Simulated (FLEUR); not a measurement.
# GdPd3: cost and accuracy of the functional, part 2 of 2

One start of GdPd3 is run at each set of the functional.

FLEUR MaX-R8.1; several functionals, all with U = 6.7 eV, J = 0.7 eV on Gd f; all-electron FLAPW, Dirac cores, scalar-relativistic bands.

So far, magnetization (μB): 7.03 in steps 2, 3, 4 and 5.

The database entry behind the starting cell differs from later determinations by our own check (about 0.3 % short), so it need not match the best structure at ambient conditions.

## (6) Set 5 (Wu-Cohen GGA), start ferro +

Level of this step: Wu-Cohen GGA with U = 6.7 eV, J = 0.7 eV on Gd f; all-electron FLAPW, Dirac cores, scalar-relativistic bands (FLEUR).

File inp.xml:

```
<?xml version="1.0" encoding="UTF-8" standalone="no"?>
<fleurInput fleurInputVersion="0.39">
   <comment>
      GdPd3
   </comment>
   <calculationSetup>
      <cutoffs Kmax="3.6" Gmax="10.8" GmaxXC="10.8" numbands="0"/>
      <scfLoop itmax="130" minDistance="0.0001" maxIterBroyd="15" imix="Anderson" alpha="0.05" precondParam="0.0" spinf="2.0" sdNocoIR="T"/>
      <coreElectrons ctail="T" frcor="F" kcrel="0" coretail_lmax="0"/>
      <xcFunctional name="wc" relativisticCorrections="F"/>
      <magnetism jspins="2"/>
      <soc l_soc="F" theta="0.0" phi="0.0" spav="F"/>
      <expertModes spex="0" secvar="F"/>
      <geometryOptimization l_f="F" forcealpha="1.0" forcemix="BFGS" epsdisp="0.00001" epsforce="0.00001"/>
      <ldaU l_linMix="F" mixParam="0.05" spinf="1.0"/>
   </calculationSetup>
   <cell>
      <bzIntegration valenceElectrons="66.0" mode="hist" fermiSmearingEnergy="0.00183747">
         <kPointListSelection listName="default-1"/>
         <xi:include xmlns:xi="http://www.w3.org/2001/XInclude" href="kpts.xml"> </xi:include>
      </bzIntegration>
      <xi:include xmlns:xi="http://www.w3.org/2001/XInclude" href="sym.xml"> </xi:include>
      <bulkLattice scale="1.0">
         <bravaisMatrix>
            <row-1>    7.7100825883679995     0.0000000000000000     0.0000000000000000</row-1>
            <row-2>    0.0000000000000000     7.7100825883679995     0.0000000000000000</row-2>
            <row-3>    0.0000000000000000     0.0000000000000000     7.7100825883679995</row-3>
         </bravaisMatrix>
      </bulkLattice>
   </cell>
   <atomSpecies>
      <species name="Gadolinium7.000" element="Gd" atomicNumber="64">
         <mtSphere radius="2.66" gridPoints="879" logIncrement="0.015"/>
         <atomicCutoffs lmax="10" lnonsphr="8"/>
         <electronConfig flipSpins="F">
            <coreConfig>(1s1/2) (2s1/2) (2p1/2) (2p3/2) (3s1/2) (3p1/2) (3p3/2) (4s1/2) (3d3/2) (3d5/2) (4p1/2) (4p3/2) (4d3/2) (4d5/2)</coreConfig>
            <valenceConfig>(5s1/2) (5p1/2) (5p3/2) (6s1/2) (4f5/2) (4f7/2) (5d3/2) (5d5/2)</valenceConfig>
            <stateOccupation state="(4f5/2)" spinUp="2.5" spinDown="0.5"/>
            <stateOccupation state="(4f7/2)" spinUp="4.0" spinDown="0.0"/>
            <stateOccupation state="(5d3/2)" spinUp="0.4" spinDown="0.0"/>
            <stateOccupation state="(5d5/2)" spinUp="0.6" spinDown="0.0"/>
         </electronConfig>
         <energyParameters s="6" p="6" d="5" f="4"/>
         <ldaU l="3" U="6.7" J="0.7" l_amf="F"/>
         <lo type="SCLO" l="0" n="5" eDeriv="0"/>
         <lo type="SCLO" l="1" n="5" eDeriv="0"/>
      </species>
      <species name="Palladium (Pd)" element="Pd" atomicNumber="46">
         <mtSphere radius="2.66" gridPoints="879" logIncrement="0.015"/>
         <atomicCutoffs lmax="10" lnonsphr="8"/>
         <electronConfig flipSpins="F">
            <coreConfig>(1s1/2) (2s1/2) (2p1/2) (2p3/2) (3s1/2) (3p1/2) (3p3/2) (4s1/2) (3d3/2) (3d5/2)</coreConfig>
            <valenceConfig>(4p1/2) (4p3/2) (5s1/2) (4d3/2) (4d5/2)</valenceConfig>
            <stateOccupation state="(5s1/2)" spinUp="0.500000" spinDown="0.500000"/>
            <stateOccupation state="(4d3/2)" spinUp="1.800000" spinDown="1.800000"/>
            <stateOccupation state="(4d5/2)" spinUp="2.700000" spinDown="2.700000"/>
         </electronConfig>
         <energyParameters s="5" p="5" d="4" f="4"/>
         <lo type="SCLO" l="1" n="4" eDeriv="0"/>
      </species>
   </atomSpecies>
   <atomGroups>
      <atomGroup species="Gadolinium7.000">
         <relPos label="                   1">.0000000000 .0000000000 .0000000000</relPos>
         <force calculate="T" relaxXYZ="TTT"/>
      </atomGroup>
      <atomGroup species="Palladium (Pd)">
         <relPos label="                   2">.0000000000 1.000/2.000 1.000/2.000</relPos>
         <relPos label="                   3">1.000/2.000 .0000000000 1.000/2.000</relPos>
         <relPos label="                   4">1.000/2.000 1.000/2.000 .0000000000</relPos>
         <force calculate="T" relaxXYZ="TTT"/>
      </atomGroup>
   </atomGroups>
   <output dos="F" band="F" slice="F">
      <bandDOS minEnergy="-.5*Htr" maxEnergy="0.5*Htr" sigma="0.015" storeEVData="T"/>
      <plotting iplot="0" polar="F">
         <plot TwoD="T" vec1="  1.0  0.0  0.0" vec2="  0.0  1.0  0.0" vec3="  0.0  0.0  1.0" zero="  0.0  0.0  0.0" file="plot"/>
      </plotting>
      <moessbauerParams electricFieldGradient="F" isomerShift="F" coreHyperfine="F" valenceHyperfine="F"/>
   </output>
</fleurInput>
```

File crystal.txt:

```
GdPd3
&input film=F cartesian=F /
4.08000000000  0.00000000000  0.00000000000
0.00000000000  4.08000000000  0.00000000000
0.00000000000  0.00000000000  4.08000000000
1.8897261246
1.0 1.0 1.0

4
64 0.00000000000  0.00000000000  0.00000000000 : 7.000
46 0.00000000000  0.50000000000  0.50000000000
46 0.50000000000  0.00000000000  0.50000000000
46 0.50000000000  0.50000000000  0.00000000000

&kpt div1=8 div2=8 div3=8 gamma=T /
```

Launch:

```
OMP_NUM_THREADS=1 inpgen -f crystal.txt > inpgen.log  # inp.xml is then edited as shown
OMP_NUM_THREADS=1 mpirun -n 4 fleur_MPI > fleur.log
```

Log:

```text
[banner, memory and clock lines left out]
Welcome to FLEUR        (www.flapw.de)
      MaX-Release 8.1          (www.max-centre.eu)

 ========== k-point set info ==========
 Selected k-point list: default-1
 k-point list type: mesh
 0 x 0 x 0
 Number of k points: 36

 [... set-up left out ...]
 Iteration:     1   Distance:      18.06459193 me/bohr^3
 Iteration:     2   Distance:      17.23678751 me/bohr^3
 Iteration:     3   Distance:      13.28029405 me/bohr^3
 Iteration:     4   Distance:       5.84407867 me/bohr^3
 Iteration:     5   Distance:       3.05212747 me/bohr^3
[...]
[... left out ...]
            <freeEnergy value="-26418.8854329623"/>
            <extrapolationTo0K value="-26418.8851911583"/>
         </totalEnergy>
         [... left out ...]
         <ldaUDensityMatrixConvergence>
            <distance spin="1" distance="0.000000"/>
            <distance spin="2" distance="0.000001"/>
         </ldaUDensityMatrixConvergence>
         <densityConvergence units="me/bohr^3">
            <chargeDensity spin="1" distance="0.0000504830"/>
            <chargeDensity spin="2" distance="0.0000545531"/>
            <overallChargeDensity distance="0.0000876627"/>
            <spinDensity distance="0.0000580035"/>
         </densityConvergence>
      </iteration>
```

Run time: 49 s. Hardware: 4 MPI ranks of Arm Neoverse V1, shared host; peak memory 0.26 GiB; 3.3 min of CPU time.

This step gave:

- free energy: -718894.4957 eV
- program's band gap on this mesh (in a metal only a level spacing): 1.97e-4 eV
- magnetization: 7.027 μB
- final state: ferromagnetic
- largest moment: 7.049 μB

The largest moment is that of set 4, at 1.2 times its CPU time.

## (7) Set 6 (PW91), start ferro +

inp.xml, as its differences from that of step 6:

```diff
@@ -9,3 +9,3 @@
       <coreElectrons ctail="T" frcor="F" kcrel="0" coretail_lmax="0"/>
-      <xcFunctional name="wc" relativisticCorrections="F"/>
+      <xcFunctional name="pw91" relativisticCorrections="F"/>
       <magnetism jspins="2"/>
```

crystal.txt is that of step 6.

Log:

```text
[banner, memory and clock lines left out]
Welcome to FLEUR        (www.flapw.de)
      MaX-Release 8.1          (www.max-centre.eu)

 ========== k-point set info ==========
 Selected k-point list: default-1
 k-point list type: mesh
 0 x 0 x 0
 Number of k points: 36

 [... set-up left out ...]
 Iteration:     1   Distance:      18.18565958 me/bohr^3
 Iteration:     2   Distance:      17.35614849 me/bohr^3
 Iteration:     3   Distance:      12.92655655 me/bohr^3
 Iteration:     4   Distance:       4.19878463 me/bohr^3
 Iteration:     5   Distance:       2.95164506 me/bohr^3
[...]
[... left out ...]
            <freeEnergy value="-26425.5467232830"/>
            <extrapolationTo0K value="-26425.5464919482"/>
         </totalEnergy>
         [... left out ...]
         <ldaUDensityMatrixConvergence>
            <distance spin="1" distance="0.000000"/>
            <distance spin="2" distance="0.000000"/>
         </ldaUDensityMatrixConvergence>
         <densityConvergence units="me/bohr^3">
            <chargeDensity spin="1" distance="0.0000375306"/>
            <chargeDensity spin="2" distance="0.0000343613"/>
            <overallChargeDensity distance="0.0000512165"/>
            <spinDensity distance="0.0000505506"/>
         </densityConvergence>
      </iteration>
```

Run time: 43 s. Hardware: 4 MPI ranks; peak memory 0.26 GiB; 2.9 min of CPU time.

Read from the output:

| Quantity | Value |
| --- | --- |
| free energy | -719075.7586 eV |
| program's band gap on this mesh (in a metal only a level spacing) | 1.84e-4 eV |
| magnetization | 7.036 μB |
| final state | ferromagnetic |
| largest moment | 7.051 μB |

The largest moment is that of set 5, at 0.87 times its CPU time.

## (8) Side by side

List, by row:

| set | functional | state from the first start | moment, first (μB) | CPU time (s), all starts |
| --- | --- | --- | --- | --- |
| 1 | LDA (VWN) | ferromagnetic | 7.041 | 163.6 |
| 2 | PBE | ferromagnetic | 7.048 | 176.5 |
| 3 | PBEsol | ferromagnetic | 7.046 | 195.1 |
| 4 | revPBE | ferromagnetic | 7.048 | 166.5 |
| 5 | Wu-Cohen GGA | ferromagnetic | 7.049 | 197.5 |
| 6 | PW91 | ferromagnetic | 7.051 | 171.6 |

## (9) Outcome

```yaml
range_of_the_moment_in_the_table_first_start: 7.04 to 7.05 μB
range_of_cpu_time: 2.7 min to 3.3 min
```

In words: For the first start the functionals, all with the same U, give moments from 7.04 to 7.05 μB, so the functional hardly matters here; all use the same cell, so differences in their own lattice constants don't enter. Only the parallel order fits this cell, so the list says nothing of other orders. The f shell is half filled, so the spin-only picture is fair.

[Logs and program files are shortened in this print: banners, set-up blocks, solver, clock and traceback lines can be left out without a mark of their own.]

[Logs are printed without paths, hosts, clocks, repeated set-up lines and the standing remarks that a program may print on its own settings, such as how far it seeks lower states.]

[Hosts, paths, dates, database ids (printed as entryN), source tags and the programs' standing remarks are cut or masked in the printed files.]

[Where a cell is said to come from a database of computed structures, the database is the Materials Project.]
